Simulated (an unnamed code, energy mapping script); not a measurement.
# NaMoO2: energy mapping under LDA, part 2 of 2

Wanted: the magnetic order of NaMoO2, its couplings and an estimate of its ordering temperature, by LDA.

LDA; plane waves, collinear spin, no spin–orbit coupling.

So far. Step 2 (Run 1 (parallel; cell A, 8 atoms)): The run ends antiferromagnetic, not as typed: a moment turned or collapsed in the SCF or in the program's search for a lower state. Step 3 (Order 2: parallel, cell B of 8 atoms): The run ends non-magnetic, not as typed: a moment turned or collapsed in the SCF or in the program's search for a lower state.

### 4. Run 3 (parallel; cell C, 12 atoms)

The parallel order again, as the reference for this cell.

Input file input.yaml:

```yaml
crystal:
  lattice:
    - [-3.233550796, 0.0, 0.0]
    - [-1.616775398, 0.933445711, 5.21931681]
    - [-1.616775398, 8.401011402, 0.0]
  atoms:
    - { symbol: Na, position: [0.333333333, 0.5, 0.833333333] }
    - { symbol: Na, position: [0.666666667, 0.5, 0.166666667] }
    - { symbol: Na, position: [0.0, 0.5, 0.5] }
    - { symbol: Mo, position: [0.0, 0.0, 0.0], spin: 2.0 }
    - { symbol: Mo, position: [0.333333333, 0.0, 0.333333333], spin: 2.0 }
    - { symbol: Mo, position: [0.666666667, 0.0, 0.666666667], spin: 2.0 }
    - { symbol: O, position: [0.646528067, 0.79531185, 0.911632017] }
    - { symbol: O, position: [0.9798614, 0.79531185, 0.24496535] }
    - { symbol: O, position: [0.313194733, 0.79531185, 0.578298683] }
    - { symbol: O, position: [0.0201386, 0.20468815, 0.75503465] }
    - { symbol: O, position: [0.353471933, 0.20468815, 0.088367983] }
    - { symbol: O, position: [0.686805267, 0.20468815, 0.421701317] }
magnetization:
  spin_polarized: true
kpoints:
  mp_grid: { grid: [8, 8, 8] }
hamiltonian:
  xc: lda
scf:
  occupations: { method: fermi_dirac, width: 0.05 }
output:
  eigenvalues: true
```

Run with:

```console
$ dft run input.yaml --threads 4 --pin off --max-ram 8192MiB --backend cpu --events-out ev --progress --plain --runs-dir out
```

Numbers of over 12 decimals in the logs are rounded to 6 here.

What it wrote:

```text
Engine: dft, aarch64-unknown-linux-gnu
Pseudopotentials: kind: paw
Pseudopotential: Na, paw, valence charge 9, recommended cutoff 420 eV (normal), Na.paw
Pseudopotential: Mo, paw, valence charge 14, recommended cutoff 420 eV (normal), Mo.paw
Pseudopotential: O, paw, valence charge 6, recommended cutoff 420 eV (normal), O.paw
Functional definition: SPW92
  exchange = slater_x
  correlation = pw_c
Crystal: 12 atoms, lattice volume = 141.783 Å³
Basis set: ecut = 420 eV, 2767 PW (Γ)
[...]
SCF iter  13: F=-22262.357610 eV  HF=-22262.357610 eV  |F-HF|=1.13e-10  |Δ(HF+E_count)|=  1.02e-10  Δρ=1.64e-7 (↑1.64e-7 ↓1.19e-7)  dr2=1.79e-10  dr2_m=4.20e-12  M=-0.000 μB ∫|m|=0.000 μB  ethr=1.08e-12  ⟨swp⟩=7.8  Hψ=73460  notcnv=0
SCF 1 converged in 13 iterations: F = -22262.357610 eV  dr2 = 1.79e-10
[...]
Symmetry: 4 space group operations
[...]
Starting moments: Σ|m| = 6 μB on 3 of 12 sites; this step starts from the density that it was given
[...]
spin=Collinear: Kerker preconditioning applied to the charge; magnetization (m = ρ↑ − ρ↓) channel mixes plain (no charge-response kernel on spin).
[...]
```

It took 6.3 min on 4 threads of Arm Neoverse V2, shared host; peak memory 6.5 GiB.

The run was stopped unfinished when the time set aside for it ran out, so what it printed is not taken as a result.

### 5. Run 4 (parallel; cell D, 8 atoms)

A new cell needs its own zero of energy.

This run holds the same structure in another cell (b 3.234 → 5.543 Å, c 10.604 → 5.601 Å, α 81.2 → 99.7°, β 81.2 → 90.0°, γ 60.0 → 107.0°).

Input file input.yaml:

```yaml
crystal:
  lattice:
    - [3.233550796, 0.0, 0.0]
    - [-1.616775398, 0.933445711, 5.21931681]
    - [0.0, -5.600674268, 0.0]
  atoms:
    - { symbol: Na, position: [0.25, 0.5, 0.75] }
    - { symbol: Na, position: [0.75, 0.5, 0.25] }
    - { symbol: Mo, position: [0.5, 0.0, 0.5], spin: 2.0 }
    - { symbol: Mo, position: [0.0, 0.0, 0.0], spin: 2.0 }
    - { symbol: O, position: [0.897655925, 0.79531185, 0.632551975] }
    - { symbol: O, position: [0.397655925, 0.79531185, 0.132551975] }
    - { symbol: O, position: [0.602344075, 0.20468815, 0.867448025] }
    - { symbol: O, position: [0.102344075, 0.20468815, 0.367448025] }
magnetization:
  spin_polarized: true
kpoints:
  mp_grid: { grid: [8, 8, 5] }
hamiltonian:
  xc: lda
scf:
  occupations: { method: fermi_dirac, width: 0.05 }
output:
  eigenvalues: true
```

What it wrote:

```text
[...]
Crystal: 8 atoms, lattice volume = 94.522 Å³
Basis set: ecut = 420 eV, 1833 PW (Γ)
Bands: 45, of which v1, the nominal top of the filled ones, is band 35 counted from 1 (34 counted from 0)
Symmetry: 8 space group operations
[...]
k-points: 93 of 320
[...]
Starting moments: Σ|m| = 4 μB on 2 of 8 sites
[...]
k-point 0 ↑: bands = [... 31 lower, 7.8091, 10.6460, 10.8993, 11.2665, 12.2220, 12.6761, 12.7425, 13.3643, ... 6 higher]
  k-point 1 ↑: bands = [... 31 lower, 7.8312, 10.6753, 11.0773, 11.4200, 12.1709, 12.7199, 12.8609, 13.5854, ... 6 higher]
  k-point 2 ↑: bands = [... 31 lower, 7.8696, 10.7064, 11.3687, 11.6940, 12.0074, 12.6673, 13.0103, 13.6782, ... 6 higher]
  k-point 92 ↓: bands = [... 31 lower, 7.3088, 10.5863, 10.8914, 11.8354, 12.4194, 12.6646, 13.1627, 14.4573, ... 6 higher]
[key lines of the parts left out:]
SCF converged after 2 iterations
Magnetization: -0.0000 μB (35.0000 up, 35.0000 down)
Free energy (F): -14841.731961 eV
Fermi energy:    11.903504 eV
```

Elapsed: 3.5 min, on 4 threads; peak memory 2 GiB.

The run ends antiferromagnetic, not as typed: a moment turned or collapsed in the SCF or in the program's search for a lower state.

### 6. Order 5: parallel, cell E of 12 atoms

The parallel order again, as the reference for this cell.

Input file input.yaml:

```yaml
crystal:
  lattice:
    - [1.616775398, -2.800337134, 0.0]
    - [-3.233550796, 0.0, 0.0]
    - [0.0, 1.0e-09, -15.65795043]
  atoms:
    - { symbol: Na, position: [0.666666667, 0.333333333, 0.166666667] }
    - { symbol: Na, position: [0.333333333, 0.666666667, 0.833333333] }
    - { symbol: Na, position: [0.0, 0.0, 0.5] }
    - { symbol: Mo, position: [0.666666667, 0.333333333, 0.666666667], spin: 2.0 }
    - { symbol: Mo, position: [0.333333333, 0.666666667, 0.333333333], spin: 2.0 }
    - { symbol: Mo, position: [0.0, 0.0, 0.0], spin: 2.0 }
    - { symbol: O, position: [0.666666667, 0.333333333, 0.401562717] }
    - { symbol: O, position: [0.333333333, 0.666666667, 0.068229383] }
    - { symbol: O, position: [0.0, 0.0, 0.73489605] }
    - { symbol: O, position: [0.666666667, 0.333333333, 0.931770617] }
    - { symbol: O, position: [0.333333333, 0.666666667, 0.598437283] }
    - { symbol: O, position: [0.0, 0.0, 0.26510395] }
magnetization:
  spin_polarized: true
kpoints:
  mp_grid: { grid: [9, 9, 2] }
hamiltonian:
  xc: lda
scf:
  occupations: { method: fermi_dirac, width: 0.05 }
output:
  eigenvalues: true
```

What it wrote:

```text
[...]
Crystal: 12 atoms, lattice volume = 141.783 Å³
Basis set: ecut = 420 eV, 2825 PW (Γ)
Bands: 68, of which v1, the nominal top of the filled ones, is band 53 counted from 1 (52 counted from 0)
Symmetry: 36 space group operations
[...]
k-points: 24 of 162
[...]
Starting moments: Σ|m| = 6 μB on 3 of 12 sites
[...]
k-point 0 ↑: bands = [... 49 lower, 10.9993, 11.0190, 11.0190, 11.0190, 11.0190, 12.1760, 12.1760, 12.2766, ... 11 higher]
  k-point 1 ↑: bands = [... 49 lower, 11.0059, 11.0059, 11.0059, 11.0255, 11.0255, 12.1333, 12.2522, 12.2522, ... 11 higher]
  k-point 2 ↑: bands = [... 49 lower, 11.0473, 11.0717, 11.2542, 11.2569, 11.2770, 12.2276, 12.2318, 12.3701, ... 11 higher]
  k-point 23 ↓: bands = [... 49 lower, 11.1926, 11.1926, 12.1353, 12.1353, 12.1353, 12.1579, 12.1579, 12.1579, ... 11 higher]
[key lines of the parts left out:]
SCF converged after 13 iterations
Magnetization: 0.0000 μB (52.5000 up, 52.5000 down)
Free energy (F): -22262.365427 eV
Fermi energy:    11.947447 eV
```

Run time: 11 s. Hardware: 4 threads; peak memory 0.71 GiB.

The run ends non-magnetic, not as typed: a moment turned or collapsed in the SCF or in the program's search for a lower state.

### 7. From energies to couplings

Each energy difference is a sum of couplings weighted by the pairs that the order reverses. A few near shells are fitted to the differences by least squares. Energies are those extrapolated to zero occupation width, not the free energies F.

The orders side by side; each is measured from the parallel order in the same cell and on the same mesh:

```tsv
order	atoms	energy (meV a magnetic atom)	moments (μB)	moments kept as typed
parallel in cell A (typed; ended antiferromagnetic)	8	-	1.24	no
parallel in cell B (typed; ended non-magnetic)	8	-	0.00	no
parallel in cell D (typed; ended antiferromagnetic)	8	-	1.24	no
parallel in cell E (typed; ended non-magnetic)	12	-	0.00	no
```

No pair of orders in one cell converged with its signs kept, so no coupling can be fitted.

### 8. Outcome

```json
{"couplings": "not obtained"}
```

Only parallel starts were run, since none kept its moments as typed; they end antiferromagnetic and non-magnetic.

[Logs and program files are shortened in this print: banners, set-up blocks, solver, clock and traceback lines can be left out without a mark of their own.]

[Logs are printed without paths, hosts, clocks, repeated set-up lines and the standing remarks that a program may print on its own settings, such as how far it seeks lower states.]

[Hosts, paths, dates, database ids (printed as entryN), source tags and the programs' standing remarks are cut or masked in the printed files.]

[Where a cell is said to come from a database of computed structures, the database is the Materials Project.]
